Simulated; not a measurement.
# Cl_C (+1) in a 54-atom cell of SiC (F-43m), part 2 of 2

One charge state (+1) of a substitutional impurity in SiC (F-43m), run in a cell of 54 host atoms with 1 C taken out and 1 Cl put in.

Plane-wave PAW DFT, r2SCAN; relaxation and single points of a defect supercell at fixed charge in a uniform background.

So far: Set-up; Geometry, r2SCAN.

## 3. Levels and charges at this geometry

Level of this step: plane-wave PAW DFT, r2SCAN; single point of a charged defect supercell on the structure relaxed with r2SCAN; PAW set soft_1.

This run also reports how far each state near the gap is spread.

Contents of qp1.point/input.yaml:

```yaml
crystal:
  checkpoint: "../qp1.relax.run"
  host: checkpoint
total_charge: 1
basis:
  ecutwfc: 500
  xc_grid: 2
hamiltonian:
  xc: r2scan
  pseudopotentials: { kind: paw, paw: { folder: soft_1 } }
kpoints:
  mp_grid: { grid: [2, 2, 2], shift: [0.5, 0.5, 0.5] }
scf:
  occupations: { method: fixed }
  max_iter: 100
output:
  forces: true
  eigenvalues: true
  charged_corrections:
    epsilon: 7.06
    static_epsilon: 10.43
    defect_position: [0.416667, 0.416667, 0.416667]
  eigenstates: { localisation: true }
  populations: true
  band_densities: [{ bands: [v1, v1] }, { bands: [c1, c1] }]
  write_density: true
  write_potential: true
  volumetric_format: npy
checkpoint:
  read: "../qp1.relax.run"
  write: "../qp1.point.run"
  compress: false
  write_wavefunctions: false
  write_every: 100000
```

Launch:

```console
dft run input.yaml --threads 4 --pin off --max-ram 7536MiB --backend cpu --events-out ev --progress --plain --runs-dir out
```

Numbers of over 12 decimals in the logs are rounded to 6 here.

What it wrote:

```text
[...]
crystal.checkpoint: the structure is that of <dir>, a `relax` run, at its step 8: its result, under r2scan at a charge of 1 e; 54 atoms read, 0 with a starting moment; crystal.structure_sha256 for this input is
[...]
Crystal: 54 atoms, lattice volume = 558.142 Å³
Basis set: ecut = 500 eV, 14163 PW (Γ), exchange–correlation on 144×144×144 points (8 copies of the dense FFT grid, shifted against one another)
Bands: 163, of which v1, the nominal top of the filled ones, is band 109 counted from 1 (108 counted from 0)
Symmetry: 1 space group operations
[...]
k-points: 4 of 8 (time reversal used)
[...]
SCF iter   1: F=—  HF=-24903.901712 eV  |F-HF|=—  |Δ(HF+E_count)|=         —  Δρ=1.70e-6  dr2=1.70e-8  dr2_τ=5.19e-10  ethr=2.47e-11  ⟨swp⟩=3.0  Hψ=1530  notcnv=0
[...]
SCF iter   2: F=-24903.901713 eV  HF=-24903.901713 eV  |F-HF|=8.40e-9  |Δ(HF+E_count)|=   1.17e-8  Δρ=1.16e-6  dr2=7.74e-9  dr2_τ=6.07e-11  ethr=7.80e-12  ⟨swp⟩=8.0  Hψ=3475  notcnv=0
SCF 1 converged in 2 iterations: F = -24903.901713 eV  dr2 = 7.74e-9
[...]
SCF converged after 2 iterations
Free energy (F): -24903.901713 eV
[...]
Internal energy: -24903.901713 eV  (E = F + TS)
E sigma→0 (E₀):  -24903.901713 eV
Fermi energy:    11.503695 eV
[...]
--- Forces (eV/Å), atoms counted from 1 ---
  atom   1  Si     0.00180301    -0.00210253     0.00008805
  atom   2  C      0.00007525     0.00262987     0.00032938
  [... 19 atoms left out ...]
  atom  22  C      0.00129291     0.00473366     0.00216714
  [... 3 atoms left out ...]
  atom  26  C     -0.00022149     0.00068355     0.00314521
  atom  27  Si    -0.00714769    -0.00897813    -0.00859183
  atom  28  Cl     0.00217673     0.00001285     0.00159105
  atom  29  Si     0.00274316    -0.00096715     0.00222771
  [... 2 atoms left out ...]
  atom  32  C      0.00534145     0.00022481    -0.00033366
  atom  33  Si    -0.01313644     0.01332357    -0.01562794
  [... 6 atoms left out ...]
  atom  40  C     -0.00053652     0.00122409    -0.00180419
  [... 3 atoms left out ...]
  atom  44  C      0.00214081    -0.00121593    -0.00194960
  atom  45  Si    -0.00284005     0.00190529     0.00858288
  [... 9 atoms left out ...]
  max |Σ_I F_I| component: 3.34e-3 eV/Å
--- Charged-cell corrections in eV (Makov–Payne, q = +1.000 e, ε = 7.060 of the electrons, 10.430 with the ions) ---
[...]
E_corr1          = +0.357746  (monopole, q²α_M/2εL)
  F Makov-Payne    = n/a  (the rows are of the electrons' constant alone; dft place-levels tells what screens the charge)
[...]
--- Band table (eV) ---
[...]
[... further k-points left out ...]
--- Löwdin populations: 54 sites ---
  site symbol       q [e]
     0     Si      2.9412
     1      C      4.9716
  [... 19 atoms left out ...]
    21      C      4.9669
  [... 3 atoms left out ...]
    25      C      4.9666
    26     Si      2.9742
    27     Cl      6.8738
    28     Si      2.9853
  [... 2 atoms left out ...]
    31      C      4.9632
    32     Si      2.9893
  [... 6 atoms left out ...]
    39      C      4.9636
  [... 3 atoms left out ...]
    43      C      4.9635
    44     Si      2.9843
  [... 9 atoms left out ...]
  spilling = 0.011216 (of n_electrons = 218.000000)
--- Band densities, each state counted as filled ---
  window                                       electrons  max residual (eV)  cut levels
  bands: [v1, v1]                               2.000000             2.2e-9           0
  bands: [c1, c1]                               2.000000             1.1e-4           0
```

Run time: 9 s. Hardware: 4 threads of Intel Xeon 6975P-C (Granite Rapids), shared host; peak memory 2.5 GiB; 34 s of CPU time.

States next to the filling edge at the first k-point, on the run's own zero (eigenstates.tsv). The participation number counts the atoms that a state is spread over, of 54; bands count from 0.

| spin | band | energy (eV) | occupation | participation | largest share on | share |
| --- | --- | --- | --- | --- | --- | --- |
| both | 103 | 8.752 | 2.00 | 31.6 | C54 | 0.06 |
| both | 104 | 8.843 | 2.00 | 41.0 | C50 | 0.04 |
| both | 105 | 8.843 | 2.00 | 41.1 | C42 | 0.04 |
| both | 106 | 9.362 | 2.00 | 34.4 | C18 | 0.05 |
| both | 107 | 9.362 | 2.00 | 34.4 | C42 | 0.05 |
| both | 108 | 11.504 | 2.00 | 30.7 | Si33 | 0.07 |
| both | 109 | 12.013 | 0.00 | 32.1 | Si33 | 0.10 |
| both | 110 | 12.030 | 0.00 | 32.4 | Si45 | 0.08 |
| both | 111 | 12.471 | 0.00 | 20.7 | Si27 | 0.15 |
| both | 112 | 12.959 | 0.00 | 41.0 | Cl28 | 0.06 |
| both | 113 | 12.962 | 0.00 | 40.9 | Cl28 | 0.06 |

Under r2SCAN at the first k-point of a 2×2×2 shifted mesh, the highest filled state is spread over 31 of 54 atoms, and the lowest empty one, 0.51 eV above it, is spread over 32 of 54 atoms.

Valence electrons by atom (Löwdin), nearest atoms first, with the excess over far atoms of the same element, which can also hold differences between inequivalent host sites (the log counts sites from 0):

| atom | distance from the centre (Å) | electrons | excess |
| --- | --- | --- | --- |
| Cl28 | 0.01 | 6.874 | - |
| Si45 | 2.29 | 2.984 | 0.039 |
| Si27 | 2.29 | 2.974 | 0.029 |
| Si29 | 2.29 | 2.985 | 0.040 |
| Si33 | 2.30 | 2.989 | 0.044 |
| C26 | 3.10 | 4.967 | -0.002 |
| C44 | 3.10 | 4.964 | -0.005 |
| C40 | 3.10 | 4.964 | -0.005 |

Smooth density of the highest filled band in the ac plane at fractional y = 0.417, through the centre, with atoms of C and Cl within 0.45 Å of it.

Ten steps, logarithmic in the rise over the least value, from '_' (0.03 × 1e-2 Å⁻³) to '@' (2.03 × 1e-2 Å⁻³), each cell a mean:
```
##**==::--++**##********++--==##%%##**--::++**####%%
##++--::--==++++****++==--::--++****++::__::==**####
##++::--++++++==++****++--::::--==--::::..::--==**##
####++==++****==++%%%%##++--::::------====--::::==**
##%%%%**++****====%%@@@@##==....--==++****==--....==
++####**==--==--::**%%%%##==..__..==****##++--....::
++++==++++========++++++========--::==****++::::==++
**++--==**########****==--++**####++--==++==::==**##
%%**==::++##%%%%%%##**==--==**%%%%##==::------==**%%
####++::--++########++==----++##%%##++::..::----++##
****==::::==++**++==--::::--==++****++--....::::--++
==++==::::------++******==::----==++======--::..::--
****++======--..**%%%%@@##==::------==**%%**==----++
%%%%##++++++++::++%%%%@@@@**..==++====**@@@@##++==**
%%@@%%**++****++==##%%%%%%**::++****++**@@@@%%**++**
######**==++**##**==**%%##**==######++==**####******
**====----==++####**----====++##%%%%**::--======**##
**==..--++**++++**##++--..--++##%%%%**--++++++==++**
##**----++****++++****++----==**####**::++****++++**
**##++--==++**++--++**++--::--==++****====****++====
**####++::--==--==****++==::::::::==++****++====::..
**##%%##**--::..++%%%%**========------**%%##==::--==
##%%%%####**++==++%%@@%%++++******++++**%%%%**++++**
####**++****##****##%%%%**==**##%%##++++**%%########
```
Columns run along a (9.2 Å), rows up along c (9.2 Å). Atoms in or near the plane, at fractional coordinates: C at (0.08, 0.08), C at (0.08, 0.42), C at (0.08, 0.75), C at (0.42, 0.08), Cl at (0.42, 0.42), C at (0.42, 0.75), C at (0.75, 0.08), C at (0.75, 0.42), C at (0.75, 0.75).

Smooth density of the lowest empty band in the ac plane at fractional y = 0.417, through the centre, with atoms of C and Cl within 0.45 Å of it.

Values in units of 1e-2 Å⁻³, 13 rows by 16 columns, each cell a mean:
```
0.7 0.3 0.1 0.2 0.5 0.8 0.9 0.4 0.2 0.5 0.4 0.2 0.2 0.1 0.2 0.5
0.4 0.2 0.2 0.2 0.2 0.4 0.4 0.2 0.1 0.1 0.1 0.1 0.1 0.1 0.1 0.2
0.5 0.6 0.2 0.2 0.2 0.8 1.5 0.4 0.1 0.1 0.1 0.3 0.2 0.1 0.1 0.2
0.6 0.7 0.3 0.3 0.4 0.3 0.6 0.4 0.2 0.3 0.2 0.2 0.4 0.2 0.1 0.2
0.6 0.4 0.2 0.3 0.9 1.0 0.6 0.3 0.2 0.5 0.6 0.2 0.1 0.1 0.2 0.5
1.0 0.4 0.1 0.2 0.4 0.6 0.7 0.4 0.2 0.2 0.4 0.2 0.1 0.1 0.1 0.5
0.8 0.8 0.1 0.2 0.3 0.9 1.1 1.4 0.5 0.2 0.2 0.2 0.2 0.1 0.2 0.3
1.3 1.4 0.6 0.7 0.7 0.9 1.4 1.7 0.9 0.6 0.5 0.4 1.2 0.7 0.4 0.9
1.0 0.7 0.5 0.9 1.9 1.4 0.8 1.3 0.5 0.7 0.9 0.3 0.6 0.8 0.4 0.9
0.5 0.2 0.4 0.4 0.8 1.8 1.0 0.3 0.3 0.4 0.7 0.4 0.2 0.3 0.2 0.5
0.5 0.3 0.3 0.7 0.3 0.6 0.8 0.2 0.1 0.1 0.2 0.2 0.2 0.2 0.1 0.2
0.5 1.0 0.5 0.2 0.2 0.6 1.3 0.6 0.4 0.3 0.3 0.5 0.5 0.3 0.2 0.2
0.7 0.7 0.6 0.4 0.5 0.9 1.6 0.9 0.9 0.8 0.5 0.5 0.6 0.4 0.4 0.6
```
Columns run along a (9.2 Å), rows up along c (9.2 Å). Atoms in or near the plane, at fractional coordinates: C at (0.08, 0.08), C at (0.08, 0.42), C at (0.08, 0.75), C at (0.42, 0.08), Cl at (0.42, 0.42), C at (0.42, 0.75), C at (0.75, 0.08), C at (0.75, 0.42), C at (0.75, 0.75).

Electrostatic potential energy in the ac plane at fractional y = 0.417, through the centre, with atoms of C and Cl within 0.45 Å of it. With pseudopotentials it is smooth inside the atoms' cores, unlike the true potential.

Ten even steps from '_' (-44 eV) to '@' (13 eV), each cell a mean:
```
==##@@@@@@@@##==--++%%@@@@@@%%**--==**%%@@@@@@%%++--
++##%%@@@@@@%%**++++##@@@@@@@@%%**++**%%@@@@@@@@##++
##%%@@@@@@@@@@@@%%##%%@@@@@@@@@@%%%%%%%%@@@@@@@@@@%%
%%##%%@@@@@@@@@@%%####@@@@@@@@@@@@%%##%%@@@@@@@@@@@@
++::--##@@@@@@@@%%==::==%%@@@@@@@@##--::**@@@@@@@@@@
**____::##%%##%%%%==____==%%@@@@@@##::__..**@@@@@@@@
##==....**%%****####--__::##%%####%%**..__==%%%%####
**##**++##%%##++**##%%****%%%%++==**####++**%%##++==
==##@@@@@@@@%%##**##@@@@@@@@%%**====**%%@@@@@@%%++--
++##%%@@@@@@@@%%%%%%@@@@@@@@@@%%**++**%%@@@@@@@@##++
##%%@@@@@@@@@@@@%%%%%%@@@@@@@@@@%%%%%%%%@@@@@@@@@@%%
####%%@@@@@@@@@@##++++##@@@@@@@@@@%%####@@@@@@@@@@@@
++::--##@@@@@@@@**::::--**@@@@@@@@##--::++@@@@@@@@@@
**____::%%@@@@@@##::....--##@@@@@@%%::____**@@@@@@@@
##==__..**%%%%%%%%++::..::++%%%%%%%%**::__==%%%%####
**##**++##%%####%%%%++----++%%%%########++**%%##++==
==##%%@@@@%%**++**%%%%%%##%%%%%%##++**##%%@@@@%%++--
++##%%@@@@@@##****##@@@@@@@@@@@@%%**++**%%@@@@@@##++
##%%@@@@@@@@%%%%##%%@@@@@@@@@@@@@@%%####%%@@@@@@@@%%
%%##%%@@@@@@@@@@%%##%%@@@@@@@@@@@@%%####%%@@@@@@@@@@
**::--##@@@@@@@@%%==::++%%@@@@@@@@##----**@@@@@@@@@@
**____::%%@@@@@@%%==____==%%@@@@@@##::__..**@@@@@@@@
%%==__..**%%####%%##::__::##%%####%%++..__==%%%%####
**%%**++##%%**==++####++++##%%++==**####++**%%##++==
```
Columns run along a (9.2 Å; values clipped at the 3rd and 97th percentile), rows up along c (9.2 Å). Atoms in or near the plane, at fractional coordinates: C at (0.08, 0.08), C at (0.08, 0.42), C at (0.08, 0.75), C at (0.42, 0.08), Cl at (0.42, 0.42), C at (0.42, 0.75), C at (0.75, 0.08), C at (0.75, 0.42), C at (0.75, 0.75).

From the caveats of place-levels on the r2SCAN run of this state at a 2×2×2 shifted mesh, each cut to its opening words:

- charge +1: it parts from the run at its places by a charge that spreads by about 1.9 Å along one vector (1.3 Å or more is wide), by its potential at epsilon 7.06, taken [...]
- charge +1: its alignment with the host at atomic sites is doubtful: the mean over the far sites moves by -0.2064 eV from their farther parts to their nearer, more than [...]

## 4. What came out

- charge: +1
- total moment: none, the run has no spin polarisation
- energy gained in the first finished relaxation of this state as set up: 8.20 eV, from the randomly displaced start
- largest displacement from the ideal sites: 0.41 Å
- neighbours of Cl28: Si 2.29, Si 2.29, Si 2.29, Si 2.30, C 3.10, C 3.10, C 3.10, C 3.10, C 3.10, C 3.10, C 3.10, C 3.10, C 3.10, C 3.10 Å
- move of Cl28 off its site: 0.00 Å
- highest filled state at the first k-point: spread over 31 of 54 atoms
- lowest empty state at the first k-point: 0.51 eV above it, spread over 32 of 54 atoms

**Reading.** At charge +1 the cell relaxes by 8.20 eV from its start (a figure that depends in part on that start) in its first finished relaxation; after the last one (r2SCAN) atoms stand up to 0.41 Å from the ideal sites; at the first k-point the highest filled state is spread over 31 of 54 atoms and the lowest empty one lies 0.51 eV above it. place-levels (r2SCAN) holds charge +1 at 0 μB (lowest) and 2 μB (0.48 eV over the lowest), and puts (+2/+1) at 1.24 eV and (+1/0) at 2.01 eV (with band filling) (no change of the lowest state) above the valence top, with a gap of 1.71 eV. The energy fell by 8.197 eV from the randomly displaced start; against the sites as typed, Si33 ends farthest off, by 0.41 Å, once the mean shift is taken out. Against a neutral run at the same places, place-levels reads the difference in charge as wide (1.88 Å where it is widest against the cell, wide from 1.31 Å); the carrier so read can be that of either run. Keep in mind: r2SCAN makes the gap too small and tends to spread out bound carriers.

[Logs are printed without paths, hosts, clocks, repeated set-up lines and the standing remarks that a program may print on its own settings, such as how far it seeks lower states.]

[Hosts, paths, dates, database ids (printed as entryN), source tags and the programs' standing remarks are cut or masked in the printed files.]

[A defect's name tells the site on which it was built; relaxed atoms can leave that site.]

[For some hosts the program warned that the k-mesh of the response run may be too coarse for force constants and the static dielectric constant; such warnings are not shown here.]
